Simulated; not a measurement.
**C (Fd-3m): V_C, q = 0**

One charge state (0) of a vacancy in C (Fd-3m), run in a cell of 54 host atoms with 1 C taken out.

Main program and level: unnamed code; plane-wave PAW DFT, PBEsol; relaxation and single points of a defect supercell.

**1. Starting point**

The cell holds 53 atoms: 53 C. Its edges and angles: a = 7.539 Å, b = 7.539 Å, c = 7.539 Å, α = 60.0°, β = 60.0°, γ = 60.0°. It derives from C (space group Fd-3m). Nearest the centre at fractional (0.417, 0.417, 0.417): C32 at 1.54 Å, C44 at 1.54 Å, C28 at 1.54 Å, C27 at 1.54 Å, C33 at 2.51 Å, C45 at 2.51 Å, C29 at 2.51 Å, C16 at 2.51 Å.

Screening for the image-charge correction: ε∞ = 5.87, ε0 = 5.87, from a response run on this crystal (DFPT, PBEsol) at that run's own cell.

The cell's shortest repeat is 7.5 Å.

**2. Relaxation, PBEsol**

Random displacements of about 0.05 Å break the site symmetry at the start, so that the relaxation can reach a distorted minimum if there is one. Forces are taken on a 2×2×2 shifted mesh.

File q0.relax/input.yaml:

```yaml
crystal:
  lattice:
    - [0.0, 5.33064279, 5.33064279]
    - [5.33064279, 0.0, 5.33064279]
    - [5.33064279, 5.33064279, 0.0]
  atoms:
    - { symbol: C, position: [0.0, 0.0, 0.0] }
    - { symbol: C, position: [0.08333333, 0.08333333, 0.08333333] }
    - { symbol: C, position: [0.0, 0.0, 0.33333333] }
    - { symbol: C, position: [0.08333333, 0.08333333, 0.41666667] }
    - { symbol: C, position: [0.0, 0.0, 0.66666667] }
    - { symbol: C, position: [0.08333333, 0.08333333, 0.75] }
    - { symbol: C, position: [0.0, 0.33333333, 0.0] }
    - { symbol: C, position: [0.08333333, 0.41666667, 0.08333333] }
    - { symbol: C, position: [0.0, 0.33333333, 0.33333333] }
    - { symbol: C, position: [0.08333333, 0.41666667, 0.41666667] }
    - { symbol: C, position: [0.0, 0.33333333, 0.66666667] }
    - { symbol: C, position: [0.08333333, 0.41666667, 0.75] }
    - { symbol: C, position: [0.0, 0.66666667, 0.0] }
    - { symbol: C, position: [0.08333333, 0.75, 0.08333333] }
    - { symbol: C, position: [0.0, 0.66666667, 0.33333333] }
    - { symbol: C, position: [0.08333333, 0.75, 0.41666667] }
    - { symbol: C, position: [0.0, 0.66666667, 0.66666667] }
    - { symbol: C, position: [0.08333333, 0.75, 0.75] }
    - { symbol: C, position: [0.33333333, 0.0, 0.0] }
    - { symbol: C, position: [0.41666667, 0.08333333, 0.08333333] }
    - { symbol: C, position: [0.33333333, 0.0, 0.33333333] }
    - { symbol: C, position: [0.41666667, 0.08333333, 0.41666667] }
    - { symbol: C, position: [0.33333333, 0.0, 0.66666667] }
    - { symbol: C, position: [0.41666667, 0.08333333, 0.75] }
    - { symbol: C, position: [0.33333333, 0.33333333, 0.0] }
    - { symbol: C, position: [0.41666667, 0.41666667, 0.08333333] }
    - { symbol: C, position: [0.33333333, 0.33333333, 0.33333333] }
    - { symbol: C, position: [0.33333333, 0.33333333, 0.66666667] }
    - { symbol: C, position: [0.41666667, 0.41666667, 0.75] }
    - { symbol: C, position: [0.33333333, 0.66666667, 0.0] }
    - { symbol: C, position: [0.41666667, 0.75, 0.08333333] }
    - { symbol: C, position: [0.33333333, 0.66666667, 0.33333333] }
    - { symbol: C, position: [0.41666667, 0.75, 0.41666667] }
    - { symbol: C, position: [0.33333333, 0.66666667, 0.66666667] }
    - { symbol: C, position: [0.41666667, 0.75, 0.75] }
    - { symbol: C, position: [0.66666667, 0.0, 0.0] }
    - { symbol: C, position: [0.75, 0.08333333, 0.08333333] }
    - { symbol: C, position: [0.66666667, 0.0, 0.33333333] }
    - { symbol: C, position: [0.75, 0.08333333, 0.41666667] }
    - { symbol: C, position: [0.66666667, 0.0, 0.66666667] }
    - { symbol: C, position: [0.75, 0.08333333, 0.75] }
    - { symbol: C, position: [0.66666667, 0.33333333, 0.0] }
    - { symbol: C, position: [0.75, 0.41666667, 0.08333333] }
    - { symbol: C, position: [0.66666667, 0.33333333, 0.33333333] }
    - { symbol: C, position: [0.75, 0.41666667, 0.41666667] }
    - { symbol: C, position: [0.66666667, 0.33333333, 0.66666667] }
    - { symbol: C, position: [0.75, 0.41666667, 0.75] }
    - { symbol: C, position: [0.66666667, 0.66666667, 0.0] }
    - { symbol: C, position: [0.75, 0.75, 0.08333333] }
    - { symbol: C, position: [0.66666667, 0.66666667, 0.33333333] }
    - { symbol: C, position: [0.75, 0.75, 0.41666667] }
    - { symbol: C, position: [0.66666667, 0.66666667, 0.66666667] }
    - { symbol: C, position: [0.75, 0.75, 0.75] }
  host:
    repeats: [3, 3, 3]
    atoms:
      - { symbol: C, position: [0.0, 0.0, 0.0] }
      - { symbol: C, position: [0.25, 0.25, 0.25] }
basis:
  ecutwfc: 420
  xc_grid: 2
hamiltonian:
  xc: pbesol
  pseudopotentials: { kind: paw, paw: { folder: soft_1 }, xc_functional: pbe }
kpoints:
  mp_grid: { grid: [2, 2, 2], shift: [0.5, 0.5, 0.5] }
scf:
  occupations: { method: fixed }
  max_iter: 80
output:
  forces: true
  charged_corrections:
    epsilon: 5.87
    static_epsilon: 5.87
    defect_position: [0.416667, 0.416667, 0.416667]
relax:
  f_tol: 0.02
  max_steps: 80
  random_displacement: { amplitude: 0.05, seed: 5203 }
checkpoint:
  write: "../q0.relax.run"
  compress: false
  write_wavefunctions: true
  write_every: 100000
```

Started as:

```bash
$ dft run input.yaml --threads 8 --pin off --max-ram 15073MiB --backend cpu --events-out ev --progress --plain --runs-dir out
```

Numbers of over 12 decimals in the logs are rounded to 6 here.

Output:

```text
[... repeated set-up lines and file paths are left out, and long positions are rounded to six places ...]
Engine: dft, x86_64-unknown-linux-gnu
Pseudopotentials: kind: paw
Pseudopotential: C, paw, valence charge 4, recommended cutoff 420 eV (normal), soft_1/C.paw
Functional definition: PBEsol
  exchange = pbesol_x
  correlation = pbesol_c
Crystal: 53 atoms, lattice volume = 302.948 Å³
Basis set: ecut = 420 eV, 5961 PW (Γ), exchange–correlation on 108×108×108 points (8 copies of the dense FFT grid, shifted against one another)
Bands: 159, of which v1, the nominal top of the filled ones, is band 106 counted from 1 (105 counted from 0)
Symmetry: 1 space group operations
k-points: 4 of 8 (time reversal used)
Non-local potential: C, projectors of the file, l = 0: 2, l = 1: 2, l = 2: 1
PAW form: soft (Blöchl's): semilocal exchange-correlation on the pseudo side does not see the compensation charge
PAW frozen core: C, regenerated for the run's functional, and the local potential with it (the file was generated under x = pbe(κ = 0.804, μ = 0.219515), c = pbe(β = 0.066725))
PAW one-centre angular grid: C, 110 points (default); XC on 64 Gauss nodes
Initial density: superposition of atomic densities (chi_scale 0.1, normalization cell)
Initial wavefunctions: pseudopotential atomic-orbital guess
Functional: x = pbesol(κ = 0.804, μ = 0.123457), c = pbesol(β = 0.046)
SCF iter   1: F=—  HF=-13078.593883 eV  |F-HF|=—  |Δ(HF+E_count)|=         —  Δρ=1.36e-1  dr2=3.94e1  ethr=3.10e-3  ⟨swp⟩=5.0  Hψ=2182  notcnv=0  defer=204
preconditioner: auto → Resta (q_TF=auto, 2.571 Å⁻¹)  ε∞=4.4  [insulator: Δε(μ)=0.194 eV  Ē_g=16.909 eV  n_scr=88 (ndim 8)  ℏωp=31.1 eV  f_vac=0.000  ε∞_Penn≈4.4]
SCF iter   2: F=—  HF=-13068.064482 eV  |F-HF|=—  |Δ(HF+E_count)|=    1.05e1  Δρ=7.34e-2  dr2=1.17e1  ethr=3.10e-3  ⟨swp⟩=2.0  Hψ=1100  notcnv=0  defer=204
SCF iter   3: F=—  HF=-13064.100073 eV  |F-HF|=—  |Δ(HF+E_count)|=    3.96e0  Δρ=2.85e-2  dr2=3.50e0  ethr=3.10e-3  ⟨swp⟩=3.0  Hψ=996  notcnv=0  defer=204
SCF iter   4: F=—  HF=-13063.642554 eV  |F-HF|=—  |Δ(HF+E_count)|=   4.58e-1  Δρ=6.16e-3  dr2=7.31e-2  ethr=1.65e-3  ⟨swp⟩=3.0  Hψ=674  notcnv=0  defer=204
SCF iter   5: F=—  HF=-13063.669919 eV  |F-HF|=—  |Δ(HF+E_count)|=   2.74e-2  Δρ=1.95e-3  dr2=9.09e-3  ethr=3.45e-5  ⟨swp⟩=2.8  Hψ=814  notcnv=0  defer=204
SCF iter   6: F=—  HF=-13063.672518 eV  |F-HF|=—  |Δ(HF+E_count)|=   2.60e-3  Δρ=8.72e-4  dr2=2.88e-3  ethr=4.29e-6  ⟨swp⟩=3.2  Hψ=877  notcnv=0  defer=204
SCF iter   7: F=—  HF=-13063.672309 eV  |F-HF|=—  |Δ(HF+E_count)|=   2.09e-4  Δρ=1.70e-4  dr2=3.63e-5  ethr=1.36e-6  ⟨swp⟩=2.2  Hψ=624  notcnv=0  defer=204
SCF iter   8: F=—  HF=-13063.672354 eV  |F-HF|=—  |Δ(HF+E_count)|=   4.57e-5  Δρ=6.23e-5  dr2=1.19e-5  ethr=4.72e-9  ⟨swp⟩=4.2  Hψ=1879  notcnv=0
SCF iter   9: F=-13063.672354 eV  HF=-13063.672355 eV  |F-HF|=4.52e-7  |Δ(HF+E_count)|=   5.89e-7  Δρ=1.96e-5  dr2=1.02e-6  ethr=4.72e-9  ⟨swp⟩=4.0  Hψ=1516  notcnv=0
SCF 1 converged in 9 iterations: F = -13063.672354 eV  dr2 = 1.02e-6
  greatest PAW one-centre occupation: 0.656 electrons in one spin orbital (limit 2), on the C atom at site 18 (counted from 0), in its partial waves of l = 0
relax step   1: F+E_penalty+E_count = -13063.67235447 eV  Δ(F+E_penalty+E_count) = +0.000e0 eV  max|allowed force component| = 3.574e0 eV/Å  Δτ_max = 0.0000 Å  (9 SCF iters, dr2 threshold 1.00e-5 eV, accepted)
[... the SCF cycles and remarks between the steps are left out from here to the last step ...]
relax step   2: F+E_penalty+E_count = -13066.48089470 eV  Δ(F+E_penalty+E_count) = -2.809e0 eV  max|allowed force component| = 1.819e0 eV/Å  Δτ_max = 0.0931 Å  (6 SCF iters, dr2 threshold 1.00e-4 eV, accepted)
relax step   3: F+E_penalty+E_count = -13067.22518280 eV  Δ(F+E_penalty+E_count) = -7.443e-1 eV  max|allowed force component| = 3.099e-1 eV/Å  Δτ_max = 0.0657 Å  (6 SCF iters, dr2 threshold 1.00e-4 eV, accepted)
relax step   4: F+E_penalty+E_count = -13067.23768891 eV  Δ(F+E_penalty+E_count) = -1.251e-2 eV  max|allowed force component| = 1.056e-1 eV/Å  Δτ_max = 0.0254 Å  (5 SCF iters, dr2 threshold 6.00e-6 eV, accepted)
relax step   5: F+E_penalty+E_count = -13067.23868920 eV  Δ(F+E_penalty+E_count) = -1.000e-3 eV  max|allowed force component| = 4.862e-2 eV/Å  Δτ_max = 0.0171 Å  (5 SCF iters, dr2 threshold 6.97e-7 eV, accepted)
SCF iter   1: F=—  HF=-13067.239697 eV  |F-HF|=—  |Δ(HF+E_count)|=         —  Δρ=4.48e-4  dr2=4.62e-4  ethr=1.99e-6  ⟨swp⟩=5.0  Hψ=1272  notcnv=0  defer=204
SCF iter   2: F=—  HF=-13067.239569 eV  |F-HF|=—  |Δ(HF+E_count)|=   1.28e-4  Δρ=2.12e-4  dr2=8.79e-5  ethr=2.18e-7  ⟨swp⟩=2.8  Hψ=880  notcnv=0  defer=192
SCF iter   3: F=—  HF=-13067.239368 eV  |F-HF|=—  |Δ(HF+E_count)|=   2.01e-4  Δρ=6.16e-5  dr2=1.38e-5  ethr=4.14e-8  ⟨swp⟩=2.0  Hψ=738  notcnv=0  defer=192
SCF iter   4: F=—  HF=-13067.239366 eV  |F-HF|=—  |Δ(HF+E_count)|=   1.95e-6  Δρ=1.56e-5  dr2=8.43e-7  ethr=6.52e-9  ⟨swp⟩=2.0  Hψ=680  notcnv=0  defer=192
SCF iter   5: F=-13067.239366 eV  HF=-13067.239366 eV  |F-HF|=1.29e-8  |Δ(HF+E_count)|=   6.39e-8  Δρ=5.23e-6  dr2=5.63e-8  ethr=4.72e-11  ⟨swp⟩=2.5  Hψ=2002  notcnv=0
SCF 6 converged in 5 iterations: F = -13067.239366 eV  dr2 = 5.63e-8
relax step   6: F+E_penalty+E_count = -13067.23936566 eV  Δ(F+E_penalty+E_count) = -6.765e-4 eV  max|allowed force component| = 4.482e-3 eV/Å  Δτ_max = 0.0061 Å  (5 SCF iters, accepted)
NSCF: frozen V_eff on 4 k-points
the band table was solved once a step of the walk had ended and its energy, with any forces and stress, was formed, with the checks that follow a solve (3560 applications of the Hamiltonian). They found nothing against the state; [...]
SCF converged after 5 iterations
Free energy (F): -13067.239366 eV
Harris-Foulkes:  -13067.239366 eV  (|F-HF|=1.29e-8)
Internal energy: -13067.239366 eV  (E = F + TS)
E sigma→0 (E₀):  -13067.239366 eV
Fermi energy:    14.585252 eV
--- Per-component energies (eV) ---
  E_band       = 873.279242
  E_kinetic    = 4754.134581
  E_local      = -3124.528755  (includes V_loc(G=0)·N_el)
  E_nonlocal   = 1222.759159
  E_hartree    = 772.238273
  E_xc         = -2511.273910
  E_vxc        = -3110.841666  (∫ρ·V_xc dr)
  E_paw        = -5091.142338  (= ΣΔE_a)
  E_vpaw       = -412.721636  (= ΣTr[D̂ρ^β])
  E_aug_tail   = 0.001060  (compensation charges beyond the density's cutoff)
  E_ewald      = -9090.545763
  E_core_change = 1.118326  (= ΣΔE_core)
  E_smearing   = -0.000000  (= −TS)
  E_closure    = -0.000000  (closes the sum)
  Σ components = -13067.239366   (vs F -13067.239366, Δ=0.00e0)
--- Forces (eV/Å), atoms counted from 1 ---
  atom   1  C      0.00115074     0.00012071     0.00046119
  atom   2  C      0.00117852    -0.00266636     0.00014349
  [... 9 atoms left out ...]
  atom  12  C      0.00139326    -0.00056630    -0.00168174
  [... 3 atoms left out ...]
  atom  16  C      0.00040872    -0.00015867     0.00122723
  [... 7 atoms left out ...]
  atom  24  C      0.00285300     0.00062747     0.00046055
  [... 2 atoms left out ...]
  atom  27  C      0.00047149     0.00221450     0.00148880
  atom  28  C     -0.00064236     0.00125790    -0.00035096
  atom  29  C      0.00066547     0.00172322    -0.00009690
  [... 2 atoms left out ...]
  atom  32  C      0.00113898    -0.00061617    -0.00030986
  atom  33  C      0.00054131    -0.00217957     0.00031906
  [... 10 atoms left out ...]
  atom  44  C     -0.00132655     0.00028576    -0.00105976
  atom  45  C      0.00129096     0.00229915     0.00115678
  [... 8 atoms left out ...]
  max |Σ_I F_I| component: 1.25e-4 eV/Å
--- Band table (eV) ---
  k-point 0: bands = ["-8.2728", "-6.7524", "-5.7948", "-5.7947", [... 151 left out ...] "23.3190", "23.7080", "23.7081", "24.0558"]
  k-point 1: bands = ["-7.7798", "-7.2558", "-6.7402", "-6.2889", [... 151 left out ...] "23.3152", "23.4291", "23.5459", "23.6097"]
  [... further k-points left out ...]
--- Relaxed structure (6 steps of the walk, 6 accepted, 0 SCFs on fresh bases) ---
  F+E_penalty+E_count = -13067.23936566 eV   max|allowed force component| = 4.482e-3 eV/Å
  atoms:
    - { symbol: C, position: [-0.000246, 0.000241, 7.068119261919177e-5] }
    - { symbol: C, position: [0.083061, 0.083536, 0.083377] }
    [... 9 atoms left out ...]
    - { symbol: C, position: [0.085923, 0.417105, 0.747006] }
    [... 3 atoms left out ...]
    - { symbol: C, position: [0.085915, 0.747183, 0.416935] }
    [... 7 atoms left out ...]
    - { symbol: C, position: [0.416620, 0.086391, 0.747013] }
    [... 2 atoms left out ...]
    - { symbol: C, position: [0.325881, 0.326372, 0.326212] }
    - { symbol: C, position: [0.327104, 0.327586, 0.685389] }
    - { symbol: C, position: [0.416619, 0.417110, 0.747496] }
    [... 2 atoms left out ...]
    - { symbol: C, position: [0.327109, 0.685557, 0.327418] }
    - { symbol: C, position: [0.416627, 0.747663, 0.416943] }
    [... 10 atoms left out ...]
    - { symbol: C, position: [0.685069, 0.327595, 0.327423] }
    - { symbol: C, position: [0.747173, 0.417112, 0.416938] }
    [... 8 atoms left out ...]
```

The job ended after 19 s (8 threads of Intel Xeon Platinum 8375C at 2.90GHz (Ice Lake), shared host; peak memory 1.4 GiB; 2.1 min of CPU time).

Relaxation path:

```csv
step,energy less that of the first step (eV),largest force component (eV/Å)
1,0.0000,3.5745
2,-2.8085,1.8193
3,-3.5528,0.3099
4,-3.5653,0.1056
5,-3.5663,0.0486
6,-3.5670,0.0045
```

The atoms that moved most (Å, from the sites as typed, ahead of the random displacement, the mean shift of all atoms taken out):

```csv
atom,dx,dy,dz,length
C27,-0.077,-0.077,-0.077,0.133
C32,0.067,-0.064,0.067,0.115
C28,0.067,0.067,-0.064,0.115
C44,-0.064,0.067,0.067,0.115
C12,-0.016,-0.001,0.016,0.022
C39,0.016,-0.015,-0.001,0.022
C16,-0.015,0.016,-0.001,0.022
C31,-0.001,0.016,-0.015,0.022
```

The largest force component ends at 0.0045 eV/Å, within the tolerance of 0.02 eV/Å. The energy fell by 3.57 eV, counted from the randomly displaced start.

Neighbours of the ideal centre at the end:

```csv
atom,distance (Å)
C44,1.652
C28,1.654
C32,1.655
C27,1.671
C39,2.489
C43,2.490
C24,2.490
C31,2.491
C12,2.492
C16,2.493
C22,2.494
C45,2.494
C26,2.495
C29,2.496
C10,2.496
C33,2.496
```

(Continued in part 2 of 2.)

[Logs are printed without paths, hosts, clocks, repeated set-up lines and the standing remarks that a program may print on its own settings, such as how far it seeks lower states.]

[Hosts, paths, dates, database ids (printed as entryN), source tags and the programs' standing remarks are cut or masked in the printed files.]

[A defect's name tells the site on which it was built; relaxed atoms can leave that site.]

[For some hosts the program warned that the k-mesh of the response run may be too coarse for force constants and the static dielectric constant; such warnings are not shown here.]
